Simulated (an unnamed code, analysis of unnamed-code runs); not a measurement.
# SrAl2S4 (Cccm): V_S (site 2), q = +1, part 2 of 2

Aim: the structure, spin and electronic states of V_S (site 2) in SrAl2S4 (Cccm) with charge +1. The model is a cell of 56 host atoms with 1 S taken out.

unnamed code; plane-wave PAW DFT, PBEsol; relaxation and single points of a defect supercell at fixed charge in a uniform background.

So far: Set-up; Relaxing the atoms, PBEsol.

### 3. Levels and charges at this geometry

Level of this step: plane-wave PAW DFT, PBEsol; single point of a charged defect supercell on the structure relaxed with PBEsol (unnamed code).

This run also reports how far each state near the gap is spread, and the spin density at the nuclei.

Input file qp1_M1.point/input.yaml:

```yaml
crystal:
  checkpoint: "../qp1_M1.relax_smeared.run"
  host: checkpoint
total_charge: 1
basis:
  ecutwfc: 700
  xc_grid: 2
hamiltonian:
  xc: pbesol
kpoints:
  mp_grid: { grid: [1, 1, 1] }
magnetization:
  spin_polarized: true
  initial_magnetization: 1
  spin_locking: { lock_magnetization: hard }
scf:
  occupations: { method: fermi_dirac, width: 0.01 }
  max_iter: 100
output:
  forces: true
  eigenvalues: true
  charged_corrections:
    epsilon: [5.15, 4.65, 4.64]
    static_epsilon: [9.32, 8.46, 7.92]
    defect_position: [0.417431, 0.417431, 0.832569]
  eigenstates: { localisation: true }
  populations: true
  efg: {}
  band_densities: [{ bands: [v1, v1] }, { bands: [c1, c1] }]
  write_density: true
  write_potential: true
  volumetric_format: npy
checkpoint:
  read: "../qp1_M1.relax_smeared.run"
  write: "../qp1_M1.point.run"
  compress: false
  write_wavefunctions: false
  write_every: 100000
```

On the command line:

```sh
> dft run input.yaml --threads 4 --pin off --max-ram 7536MiB --backend cpu --events-out ev --progress --plain --runs-dir out
```

Numbers of over 12 decimals in the logs are rounded to 6 here.

The log of the run:

```text
[...]
crystal.checkpoint: the structure is that of <dir>, a `relax` run, at its step 6: its result, under pbesol at a charge of 1 e; 55 atoms read, 0 with a starting moment; crystal.structure_sha256 for this input is
Sr: output.efg is read without spin–orbit coupling, which moves field gradients at and beside such atoms by some per cent and up to a factor of two; PAW files take it under magnetization.noncollinear and magnetization.spin_orbit
[...]
Crystal: 55 atoms, lattice volume = 1277.713 Å³
Basis set: ecut = 700 eV, 53781 PW (Γ), exchange–correlation on 256×216×216 points (8 copies of the dense FFT grid, shifted against one another)
Bands: 212, of which v1, the nominal top of the filled ones, is band 157 counted from 1 (156 counted from 0)
Symmetry: 1 space group operations
[...]
k-points: 1
[...]
Starting moments: Σ|m| = 1 μB on 55 of 55 sites; this step starts from the density that it was given
[...]
SCF iter   1: F=—  HF=-63846.692548 eV  |F-HF|=—  |Δ(HF+E_count)|=         —  Δρ=3.90e-7 (↑3.66e-7 ↓3.90e-7)  dr2=9.69e-9  dr2_m=2.52e-10  M=1.000 μB ∫|m|=1.051 μB  β_m=0.30  ethr=9.76e-12  ⟨swp⟩=5.0  Hψ=1045  notcnv=0
[...]
SCF iter   2: F=-63846.692548 eV  HF=-63846.692548 eV  |F-HF|=3.88e-9  |Δ(HF+E_count)|=   2.18e-9  Δρ=2.94e-7 (↑2.82e-7 ↓2.94e-7)  dr2=5.65e-9  dr2_m=1.53e-10  M=1.000 μB ∫|m|=1.051 μB  ethr=3.09e-12  ⟨swp⟩=6.5  Hψ=2001  notcnv=0
SCF 1 converged in 2 iterations: F = -63846.692548 eV  dr2 = 5.65e-9
[...]
SCF converged after 2 iterations
Magnetization: 1.0000 μB (157.0000 up, 156.0000 down)
Absolute magnetization: 1.0538 μB (∫|ρ↑−ρ↓|, with the PAW one-centre terms)
[...]
Per-site moments (μB) at R_I (Å): [(0.000945632, 1.258041), (0.00052847, 1.251103), (0.000946289, 1.257936), [... 52 left out ...]
Free energy (F): -63846.692548 eV
[...]
Internal energy: -63846.692548 eV  (E = F + TS)
E sigma→0 (E₀):  -63846.692548 eV
Fermi energy:    5.548391 (↑ 6.303801, ↓ 5.169063) eV
[...]
--- Forces (eV/Å), atoms counted from 1 ---
  atom   1  Sr    -0.00031410    -0.00010774    -0.00004353
  atom   2  Sr     0.00022000     0.00045476     0.00024911
  [... 3 atoms left out ...]
  atom   6  Sr    -0.00020105    -0.00014780    -0.00027943
  [... 1 atom left out ...]
  atom   8  Sr     0.00014150     0.00155245    -0.00036174
  [... 3 atoms left out ...]
  atom  12  Al    -0.00011608    -0.00007910     0.00135664
  [... 1 atom left out ...]
  atom  14  Al    -0.00059909     0.00009721     0.00049997
  [... 3 atoms left out ...]
  atom  18  Al    -0.00008285    -0.00028504    -0.00169931
  [... 9 atoms left out ...]
  atom  28  S      0.00000011     0.00029988     0.00061441
  [... 1 atom left out ...]
  atom  30  S      0.00069028    -0.00008764     0.00042371
  [... 17 atoms left out ...]
  atom  48  S      0.00005558    -0.00064860    -0.00029915
  atom  49  S      0.00027402     0.00029175     0.00010183
  [... 2 atoms left out ...]
  atom  52  S     -0.00043604    -0.00001891     0.00021963
  [... 3 atoms left out ...]
  max |Σ_I F_I| component: 1.36e-5 eV/Å
--- PAW observables at the nuclei: V_zz in 10²¹ V/m², potentials from the cell's mean, atoms counted from 1 ---
  [... 10 lines on atoms farther from the defect left out ...]
  atom   6  Sr V_zz =    +4.897809   η = 0.6329   by run symmetry: allowed
            electrostatic potential = -5505.944498 V   contact ρ = 400380.567062 e/Å³   contact ρ_s (e/Å³): all electrons +0.027203, valence +0.027090
  [... 2 lines on atoms farther from the defect left out ...]
  atom   8  Sr V_zz =    +4.900963   η = 0.6325   by run symmetry: allowed
[...]
atom  12  Al V_zz =    +3.822529   η = 0.5099   by run symmetry: allowed
[...]
atom  14  Al V_zz =    +3.828593   η = 0.5093   by run symmetry: allowed
[...]
atom  18  Al V_zz =    -1.261482   η = 0.3115   by run symmetry: allowed
[...]
atom  28  S  V_zz =    +5.366608   η = 0.9759   by run symmetry: allowed
[...]
atom  30  S  V_zz =    +5.363565   η = 0.9765   by run symmetry: allowed
[...]
atom  48  S  V_zz =    -7.334311   η = 0.3747   by run symmetry: allowed
[...]
atom  49  S  V_zz =    -5.348338   η = 0.4903   by run symmetry: allowed
[...]
atom  52  S  V_zz =    -5.349759   η = 0.4906   by run symmetry: allowed
[...]
F Makov-Payne    = n/a  (the rows are of the electrons' constant alone; dft place-levels tells what screens the charge)
[...]
--- Band table (eV) ---
[...]
--- Löwdin populations: 55 sites ---
  site symbol       q [e]    m [muB]
     0     Sr      8.3099     0.0024
     1     Sr      8.3069     0.0042
  [... 3 atoms left out ...]
     5     Sr      8.3049     0.0072
  [... 1 atom left out ...]
     7     Sr      8.3049     0.0072
  [... 3 atoms left out ...]
    11     Al      2.5470     0.3217
  [... 1 atom left out ...]
    13     Al      2.5467     0.3212
  [... 3 atoms left out ...]
    17     Al      2.4420     0.0001
  [... 9 atoms left out ...]
    27      S      6.5318     0.0242
  [... 1 atom left out ...]
    29      S      6.5318     0.0242
  [... 17 atoms left out ...]
    47      S      6.4774     0.1600
    48      S      6.5778     0.0020
  [... 2 atoms left out ...]
    51      S      6.5778     0.0020
  [... 3 atoms left out ...]
  spilling = 0.012347 (of n_electrons = 313.000000)
--- Band densities, each state counted as filled ---
  window                                       electrons  max residual (eV)  cut levels
  bands: [v1, v1]                    1.000000 + 1.000000             3.4e-5           0
  bands: [c1, c1]                    1.000000 + 1.000000             1.6e-5           0
```

The job ended after 11 s (4 threads of AMD EPYC 9R45, shared host; peak memory 3.8 GiB; 40 s of CPU time).

From eigenstates.tsv, first k-point; energies on the run's zero. The participation number counts the atoms that a state is spread over, of 55; bands count from 0.

| spin | band | energy (eV) | occupation | participation | largest share on | share |
| --- | --- | --- | --- | --- | --- | --- |
| down | 150 | 4.011 | 1.00 | 36.2 | S41 | 0.04 |
| down | 151 | 4.030 | 1.00 | 15.7 | S54 | 0.11 |
| down | 152 | 4.131 | 1.00 | 26.8 | S47 | 0.09 |
| down | 153 | 4.173 | 1.00 | 18.6 | S53 | 0.11 |
| down | 154 | 4.268 | 1.00 | 18.9 | S47 | 0.07 |
| down | 155 | 4.321 | 1.00 | 18.8 | S36 | 0.07 |
| down | 156 | 6.017 | 0.00 | 6.2 | Al12 | 0.26 |
| down | 157 | 8.013 | 0.00 | 9.3 | Al12 | 0.21 |
| down | 158 | 8.155 | 0.00 | 40.5 | Sr6 | 0.05 |
| down | 159 | 8.258 | 0.00 | 50.0 | Al9 | 0.03 |
| down | 160 | 8.329 | 0.00 | 47.4 | Sr5 | 0.03 |
| up | 151 | 4.006 | 1.00 | 35.9 | S41 | 0.04 |
| up | 152 | 4.127 | 1.00 | 26.1 | S47 | 0.10 |
| up | 153 | 4.167 | 1.00 | 18.8 | S53 | 0.12 |
| up | 154 | 4.266 | 1.00 | 18.9 | S47 | 0.07 |
| up | 155 | 4.320 | 1.00 | 18.8 | S36 | 0.07 |
| up | 156 | 5.080 | 1.00 | 6.2 | Al12 | 0.25 |
| up | 157 | 7.528 | 0.00 | 6.6 | Al12 | 0.26 |
| up | 158 | 8.144 | 0.00 | 40.7 | Sr6 | 0.05 |
| up | 159 | 8.228 | 0.00 | 49.8 | Sr6 | 0.03 |
| up | 160 | 8.319 | 0.00 | 48.3 | Sr6 | 0.03 |
| up | 161 | 8.391 | 0.00 | 32.1 | Al12 | 0.07 |

Under PBEsol at the zone centre alone, the highest filled state is spin up, spread over 6 of 55 atoms, and the lowest empty one, 0.94 eV above it, is spin down, spread over 6 of 55 atoms.

Valence electrons by atom (Löwdin), nearest atoms first, with the excess over far atoms of the same element, which can also hold differences between inequivalent host sites (the log counts sites from 0):

| atom | distance from the centre (Å) | electrons | excess |
| --- | --- | --- | --- |
| Al12 | 2.38 | 2.547 | 0.099 |
| Al14 | 2.39 | 2.547 | 0.099 |
| Sr8 | 3.24 | 8.305 | -0.005 |
| Sr6 | 3.26 | 8.305 | -0.005 |
| S52 | 3.41 | 6.578 | 0.012 |
| S49 | 3.42 | 6.578 | 0.012 |
| S48 | 3.55 | 6.477 | -0.089 |
| S28 | 3.67 | 6.532 | -0.034 |

The largest moments in the atoms' spheres: S48 0.10, Al12 0.05, Al14 0.05, S28 0.02, S30 0.02, S31 0.01 μB.

Isotropic hyperfine couplings from the contact spin densities (Fermi contact term with core polarisation, no dipolar part), the largest:

| atom | isotope | distance from the centre (Å) | contact spin density (e/Å³) | A (MHz) |
| --- | --- | --- | --- | --- |
| Al12 | 27Al | 2.38 | 1.03 | 177.1 |
| Al14 | 27Al | 2.39 | 1.02 | 176.5 |
| S48 | 33S | 3.55 | 0.181 | 9.2 |
| S45 | 33S | 6.82 | 0.155 | 7.9 |
| S27 | 33S | 6.98 | 0.121 | 6.1 |
| S29 | 33S | 6.99 | 0.121 | 6.1 |
| Al16 | 27Al | 5.74 | 0.0354 | 6.1 |
| Al10 | 27Al | 5.76 | 0.0353 | 6.1 |
| S31 | 33S | 3.88 | 0.113 | 5.7 |
| S25 | 33S | 3.88 | 0.113 | 5.7 |

Spin density in the ac plane at fractional y = 0.417, through the centre, with atoms of Sr and Al and S within 0.45 Å of it.

Values in e/Å³, 13 rows by 16 columns, each cell a mean:
```
0.000 0.000 0.000 0.000 0.001 0.004 0.007 0.006 0.001 0.000 0.000 0.000 0.000 0.000 0.000 0.000
0.000 0.000 0.000 0.000 0.001 0.005 0.016 0.024 0.011 0.001 0.000 0.000 0.000 0.000 0.000 0.000
0.000 0.000 0.000 0.000 0.001 0.003 0.015 0.045 0.043 0.008 0.000 0.000 0.000 0.000 0.000 0.000
0.000 0.000 0.000 0.000 0.000 0.001 0.006 0.036 0.081 0.026 0.000 0.000 0.000 0.000 0.000 0.000
0.000 0.000 0.000 0.000 0.000 0.000 0.001 0.009 0.042 0.016 0.001 0.001 0.000 0.000 0.000 0.000
0.000 0.000 0.000 0.000 0.000 0.000 0.000 0.000 0.004 0.004 0.002 0.003 0.000 0.000 0.000 0.000
0.000 0.000 0.000 0.000 0.000 0.000 0.000 0.000 0.000 0.001 0.001 0.001 0.000 0.000 0.000 0.000
0.000 0.000 0.000 0.000 0.000 0.000 0.000 0.000 0.000 0.001 0.000 0.000 0.000 0.000 0.000 0.000
0.000 0.000 0.000 0.000 0.000 0.000 0.000 0.000 0.000 0.000 0.000 0.000 0.000 0.000 0.000 0.000
0.000 0.000 0.000 0.000 0.000 0.000 0.000 0.000 0.000 0.000 0.000 0.000 0.000 0.000 0.000 0.000
0.000 0.000 0.000 0.000 0.000 0.000 0.000 0.000 0.000 0.000 0.000 0.000 0.000 0.000 0.000 0.000
0.000 0.000 0.000 0.000 0.000 0.000 0.000 0.000 0.000 0.000 0.000 0.000 0.000 0.000 0.000 0.000
0.000 0.000 0.000 0.000 0.000 0.001 0.001 0.000 0.000 0.000 0.000 0.000 0.000 0.000 0.000 0.000
```
Columns run along a (14.7 Å), rows up along c (11.9 Å). Atoms in or near the plane, at fractional coordinates: Sr at (0.88, 0.12), Sr at (0.88, 0.62), Al at (0.62, 0.12), Al at (0.62, 0.61), Al at (0.13, 0.13), Al at (0.13, 0.63), S at (0.92, 0.33), S at (0.92, 0.83), S at (0.42, 0.33).

Valence density in the ac plane at fractional y = 0.417, through the centre, with atoms of Sr and Al and S within 0.45 Å of it. It is the smooth field of the valence electrons, not physical close to the nuclei.

Ten even steps from '0' (0.0 e/Å³) to '9' (2.7 e/Å³), each cell a mean:
```
00123210000000000000000122100000000000000
00123331000000000000000122210000001221000
00001222100000000000000011210000001333310
00000011000000000000000000110000001331231
10000000000000000000000000000000000133233
21000000000000000000000000000000000012333
11000000000000000000000000000001232100111
00000000000000000000000000000001378620000
00000000000000000000000000000000269973000
00000000000000000000000000000000025885100
00111000000000000000000000000000000233100
01122100000000000000000111000000000000000
00123210000000000000000122100000000000000
00123321000001121100000122210000001221000
00001221000001233320000011211000001343310
00000011000000242132100000110000001331231
10000000000000023233200000000000000133233
21000000000000001333210000000000000012333
11000000000000000011211000000001232100111
00000000000000000000010000000001478520000
00000000000000000000000000000000279972000
00000000000000000000000000000000026984100
00011000000000000000000000000000001243100
00122100000000000000000111000000000000000
```
Columns run along a (14.7 Å), rows up along c (11.9 Å). Atoms in or near the plane, at fractional coordinates: Sr at (0.88, 0.12), Sr at (0.88, 0.62), Al at (0.62, 0.12), Al at (0.62, 0.61), Al at (0.13, 0.13), Al at (0.13, 0.63), S at (0.92, 0.33), S at (0.92, 0.83), S at (0.42, 0.33).

Electrostatic potential energy in the ac plane at fractional y = 0.417, through the centre, with atoms of Sr and Al and S within 0.45 Å of it. With pseudopotentials it is smooth inside the atoms' cores, unlike the true potential.

Values in eV, 13 rows by 16 columns, each cell a mean:
```
  7 -11  -5   8   9  10   9   9   9   0   3   9   9   5   4   7
  9   5  -2   7   9   9   9   9   9   6   3   9   9  -4 -25  -3
  6   9   9   9   9   9   9   9   8   9   9   8   6   5 -18 -23
 -2  -4   7  10   9   9   9   8   1  -1   7   7  -5 -10   4   0
  1 -10  -5   8  10  10  10   9  -2  -9  -4   7  -5 -31 -15   6
  7  -1  -6   6  10  10  10  10   7  -5 -10   3   6 -10 -19   3
  6  -6   3   8   9   9  10  10   8   1   2   6   9   7   4   6
  9  -3  -7   8   9  -1  -9   7   9   2   0   8   9   0 -10   6
  8   9   7   8   9   1 -26 -15   8   9   7   8   9   1 -26 -16
  2   5   9  10   9   9  -3 -15   3   7   9   7   2   4  -4 -16
 -2 -10   1   9  10   9  10   7  -5  -8   4   7 -11 -25  -2   7
  5  -8  -9   7  10  10  10  10   2  -8  -7   7   1 -26 -22   5
  7   1   1   6   9  10  10  10   8   1  -2   6   8   2  -6   4
```
Columns run along a (14.7 Å; values clipped at the 3rd and 97th percentile), rows up along c (11.9 Å). Atoms in or near the plane, at fractional coordinates: Sr at (0.88, 0.12), Sr at (0.88, 0.62), Al at (0.62, 0.12), Al at (0.62, 0.61), Al at (0.13, 0.13), Al at (0.13, 0.63), S at (0.92, 0.33), S at (0.92, 0.83), S at (0.42, 0.33).

From the caveats of place-levels on the PBEsol run of this state at the zone centre alone, each cut to its opening words:

- charge +1 (1 μB): its only k-point is the zone centre, where a defect's energies can be off by tenths of an eV or more
- charge +1 (1 μB): its displacements don't fall off away from the defect: farther atoms stand 0.029 Å off the host's places
- charge +1 (1 μB): flagged: stability check not made

### 4. Outcome

| Quantity | Value |
| --- | --- |
| charge | +1 |
| total moment | 1.00 μB, locked in the input |
| energy gained in the first finished relaxation of this state as set up | 1.65 eV, from the randomly displaced start |
| largest displacement from the ideal sites | 0.15 Å |
| atoms nearest to the centre | Al 2.38, Al 2.39, Sr 3.24, Sr 3.26, S 3.41, S 3.42 Å |
| correction by place-levels, image charge and alignment (PBEsol) | 0.05 eV |
| highest filled state at the first k-point | spin up, spread over 6 of 55 atoms |
| lowest empty state at the first k-point | 0.94 eV above it, spin down, spread over 6 of 55 atoms |
| largest contact hyperfine coupling | 177 MHz (27Al, Al12) |

What this shows: At charge +1 the cell relaxes by 1.65 eV from its start (a figure that depends in part on that start) in its first finished relaxation; after the last one (PBEsol) atoms stand up to 0.15 Å from the ideal sites; at the first k-point the highest filled state is spread over 6 of 55 atoms and the lowest empty one lies 0.94 eV above it. place-levels (PBEsol) holds charge +1 at 1 μB, and puts (+1/0) at 1.00 eV above the valence top, with a gap of 3.80 eV. The energy fell by 1.651 eV from the randomly displaced start; against the sites as typed, Al14 ends farthest off, by 0.15 Å, once the mean shift is taken out. Against a neutral run at the same places, place-levels reads the difference in charge as narrow (1.26 Å where it is widest against the cell, wide from 1.60 Å); the carrier so read can be that of either run. Limits: sampling at the zone centre alone can move energies of charged and open-shell states by tenths of an eV or more in cells of this size; PBEsol makes the gap too small and tends to spread out bound carriers.

[Logs are printed without paths, hosts, clocks, repeated set-up lines and the standing remarks that a program may print on its own settings, such as how far it seeks lower states.]

[Hosts, paths, dates, database ids (printed as entryN), source tags and the programs' standing remarks are cut or masked in the printed files.]

[A defect's name tells the site on which it was built; relaxed atoms can leave that site.]

[For some hosts the program warned that the k-mesh of the response run may be too coarse for force constants and the static dielectric constant; such warnings are not shown here.]
